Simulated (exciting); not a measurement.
# TlBr: the Br K edge from the Bethe–Salpeter equation

How far do the exchange and direct terms reshape the Br K edge of TlBr?

Calculated with exciting sodium; X-ray absorption, core-level Bethe-Salpeter equation, exchange and statically screened direct term, Tamm-Dancoff, all-electron LAPW+lo PBE.

## (1) Starting point

It takes space group Pm-3m (No. 221, cubic). The conventional cell has a = 3.980 Å, b = 3.980 Å, c = 3.980 Å, α = 90.00°, β = 90.00°, γ = 90.00°. Nearest to Tl lie 8 Br at 3.45 Å. Nearest to Br lie 8 Tl at 3.45 Å. Farther neighbours and most contacts between anions are not listed.

As a file:

```xyz
2
Lattice="3.9800 0.0000 0.0000 0.0000 3.9800 0.0000 0.0000 0.0000 3.9800" Properties=species:S:1:pos:R:3 pbc="T T T"
Tl    0.0000    0.0000    0.0000
Br    1.9900    1.9900    1.9900
```

Differences between curves are given as r.m.s. difference over r.m.s. height.

## (2) The self-consistent potential

The species files are the program's own, with muffin-tin radii set in the input.

The input, input.xml:

```
<input>
  <title>TlBr</title>
  <structure speciespath="." autormt="false" epslat="1.0e-5">
    <crystal>
      <basevect>7.5211099746 0.0000000000 0.0000000000</basevect>
      <basevect>0.0000000000 7.5211099746 0.0000000000</basevect>
      <basevect>0.0000000000 0.0000000000 7.5211099746</basevect>
    </crystal>
    <species speciesfile="Tl.xml" rmt="2.300">
      <atom coord="0.0000000000 0.0000000000 0.0000000000"/>
    </species>
    <species speciesfile="Br.xml" rmt="2.300">
      <atom coord="0.5000000000 0.5000000000 0.5000000000"/>
    </species>
  </structure>
  <groundstate do="fromscratch" xctype="GGA_PBE" ngridk="4 4 4" rgkmax="7" gmaxvr="14" nempty="8" swidth="0.001" maxscl="100" epsengy="1e-5"/>
</input>
```

On the command line:

```console
$ OMP_NUM_THREADS=1 mpirun -n 2 exciting
```

Log:

```text
EXCITING SODIUM started
********************************************************************************
* Ground-state run starting from atomic densities                              *
********************************************************************************
+ Starting initialization                                                      +
 Lattice vectors (cartesian) :
      7.5211099746      0.0000000000      0.0000000000
      0.0000000000      7.5211099746      0.0000000000
      0.0000000000      0.0000000000      7.5211099746
 Reciprocal lattice vectors (cartesian) :
      0.8354066525      0.0000000000      0.0000000000
      0.0000000000      0.8354066525      0.0000000000
      0.0000000000      0.0000000000      0.8354066525
 Unit cell volume                           :     425.4473443191
 Brillouin zone volume                      :       0.5830338742
 Species :    1 (Tl)
     parameters loaded from                 :    Tl.xml
     name                                   :    thallium
     nuclear charge                         :     -81.00000000
     electronic charge                      :      81.00000000
     atomic mass                            :  372567.96410000
     muffin-tin radius                      :       2.30000000
     # of radial points in muffin-tin       :     600
     atomic positions (lattice) :
       1 :   0.00000000  0.00000000  0.00000000
 Species :    2 (Br)
     parameters loaded from                 :    Br.xml
     name                                   :    bromine
     nuclear charge                         :     -35.00000000
     electronic charge                      :      35.00000000
     atomic mass                            :  145656.08150000
     muffin-tin radius                      :       2.30000000
     # of radial points in muffin-tin       :     350
     atomic positions (lattice) :
       1 :   0.50000000  0.50000000  0.50000000
 Total number of atoms per unit cell        :       2
 Spin treatment                             :    spin-unpolarised
 Number of Bravais lattice symmetries       :      48
 Number of crystal symmetries               :      48
 k-point grid                               :       4    4    4
 Total number of k-points                   :      10
 k-point set is reduced with crystal symmetries
 R^MT_min * |G+k|_max (rgkmax)              :       7.00000000
 Species with R^MT_min                      :       1 (Tl)
 Maximum |G+k| for APW functions            :       3.04347826
 Maximum |G| for potential and density      :      14.00000000
 G-vector grid sizes                        :      36    36    36
 Total number of G-vectors                  :   19597
 Maximum angular momentum used for
     APW functions                          :       8
     computing H and O matrix elements      :       8
     potential and density                  :       8
     inner part of muffin-tin               :       2
 Total nuclear charge                       :    -116.00000000
 Total electronic charge                    :     116.00000000
 Total core charge                          :      80.00000000
 Total valence charge                       :      36.00000000
 Number of empty states                     :       8
 Total number of valence states             :      27
 Maximum Hamiltonian size                   :     248
 Maximum number of plane-waves              :     216
 Total number of local-orbitals             :      32
 Exchange-correlation type                  :      20
     Perdew-Burke-Ernzerhof, Phys. Rev. Lett. 77, 3865 (1996)
     Generalised gradient approximation (GGA)
 Smearing scheme                            :    Gaussian
 Smearing width                             :       0.00100000
 Using multisecant Broyden potential mixing
+ Ending initialization                                                        +
********************************************************************************
* Groundstate module started                                                   *
********************************************************************************
 Output level for this task is set to normal
+ Self-consistent loop started                                                 +
 Density and potential initialised from atomic data
+ SCF iteration number :    1                                                  +
 Total energy                               :    -22889.98230019
 _______________________________________________________________
 Fermi energy                               :         0.14036890
 Kinetic energy                             :     26193.17139029
 Coulomb energy                             :    -48608.84190444
 Exchange energy                            :      -467.62791775
 Correlation energy                         :        -6.68386829
 DOS at Fermi energy (states/Ha/cell)       :         0.00000000
 Electron charges :
     core                                   :        80.00000000
     core leakage                           :         0.00077760
     valence                                :        36.00000000
     interstitial                           :         4.34436770
     charge in muffin-tin spheres :
                  atom     1    Tl          :        78.22475461
                  atom     2    Br          :        33.43087768
     total charge in muffin-tins            :       111.65563230
     total charge                           :       116.00000000
 Estimated fundamental gap                  :         0.08640841
        valence-band maximum at    3      0.5000  0.0000  0.0000
     conduction-band minimum at    3      0.5000  0.0000  0.0000
[... further iterations ...]
| Convergence targets achieved. Performing final SCF iteration                 +
 Total energy                               :    -22895.26724631
 _______________________________________________________________
 Fermi energy                               :         0.12935873
 Kinetic energy                             :     26187.50487646
 Coulomb energy                             :    -48608.51216563
 Exchange energy                            :      -467.57505391
 Correlation energy                         :        -6.68490324
 DOS at Fermi energy (states/Ha/cell)       :         0.00000000
 Electron charges :
     core                                   :        80.00000000
     core leakage                           :         0.00076597
     valence                                :        36.00000000
     interstitial                           :         4.48600262
     charge in muffin-tin spheres :
                  atom     1    Tl          :        78.32587695
                  atom     2    Br          :        33.18812043
     total charge in muffin-tins            :       111.51399738
     total charge                           :       116.00000000
 Estimated fundamental gap                  :         0.06862894
        valence-band maximum at    3      0.5000  0.0000  0.0000
     conduction-band minimum at    3      0.5000  0.0000  0.0000
+ Self-consistent loop stopped                                                 +
 STATE.OUT is written
********************************************************************************
* Groundstate module stopped                                                   *
********************************************************************************
 Total time spent (seconds)                 :        47.78
- CAUTION! Warnings have been written in file WARNING.OUT !                    -
| EXCITING SODIUM stopped                                                      =
```

It took 50 s on 2 MPI ranks of Intel Xeon at 2.70GHz, shared host.

The warnings file holds hints only, no warning.

The mesh shows a gap of 1.87 eV. Core levels (Dirac, from the valence top):

| atom | level | energy (eV) |
| --- | --- | --- |
| Br | 2s1/2 | -1724.9 |
| Br | 2p1/2 | -1552.5 |
| Br | 2p3/2 | -1505.0 |
| Br | 3s1/2 | -230.6 |
| Br | 3p1/2 | -170.7 |
| Br | 3p3/2 | -163.9 |

## (3) A richer basis for the empty states

Each species file gets more local orbitals, built from u and its energy derivative at 0.15 Ha and u at 0.9 Ha.

input.xml is that of step 2.

The input, SPECIES.xml, added lines:

```
<lo l="L">  <!-- L = 0, 1, 2, and 3 from Cs on -->
  <wf matchingOrder="0" trialEnergy="0.1500" searchE="false"/>
  <wf matchingOrder="1" trialEnergy="0.1500" searchE="false"/>
  <wf matchingOrder="0" trialEnergy="0.9000" searchE="false"/>
</lo>
```

On the command line:

```console
$ OMP_NUM_THREADS=1 mpirun -n 2 exciting
```

Log:

```text
EXCITING SODIUM started
********************************************************************************
* Ground-state run starting from atomic densities                              *
********************************************************************************
+ Starting initialization                                                      +
[... lattice and species ...]
 Spin treatment                             :    spin-unpolarised
 Number of Bravais lattice symmetries       :      48
[...]
+ Self-consistent loop stopped                                                 +
 STATE.OUT is written
********************************************************************************
* Groundstate module stopped                                                   *
********************************************************************************
 Total time spent (seconds)                 :        44.89
- CAUTION! Warnings have been written in file WARNING.OUT !                    -
| EXCITING SODIUM stopped                                                      =
[key lines of the parts left out:]
Total energy                               :    -22895.26748169
Fermi energy                               :         0.12949358
```

Wall time 46 s (2 MPI ranks).

Against the first ground state the total energy moves by -3 meV an atom and the gap by 0.00 eV.

[end of part 1 of 2]

[Banner, clock and machine lines of the logs are left out without a mark of their own.]

[Logs are printed without paths, hosts, clocks, repeated set-up lines and the standing remarks that a program may print on its own settings, such as how far it seeks lower states.]

[Hosts, paths, dates, database ids (printed as entryN), source tags and the programs' standing remarks are cut or masked in the printed files.]
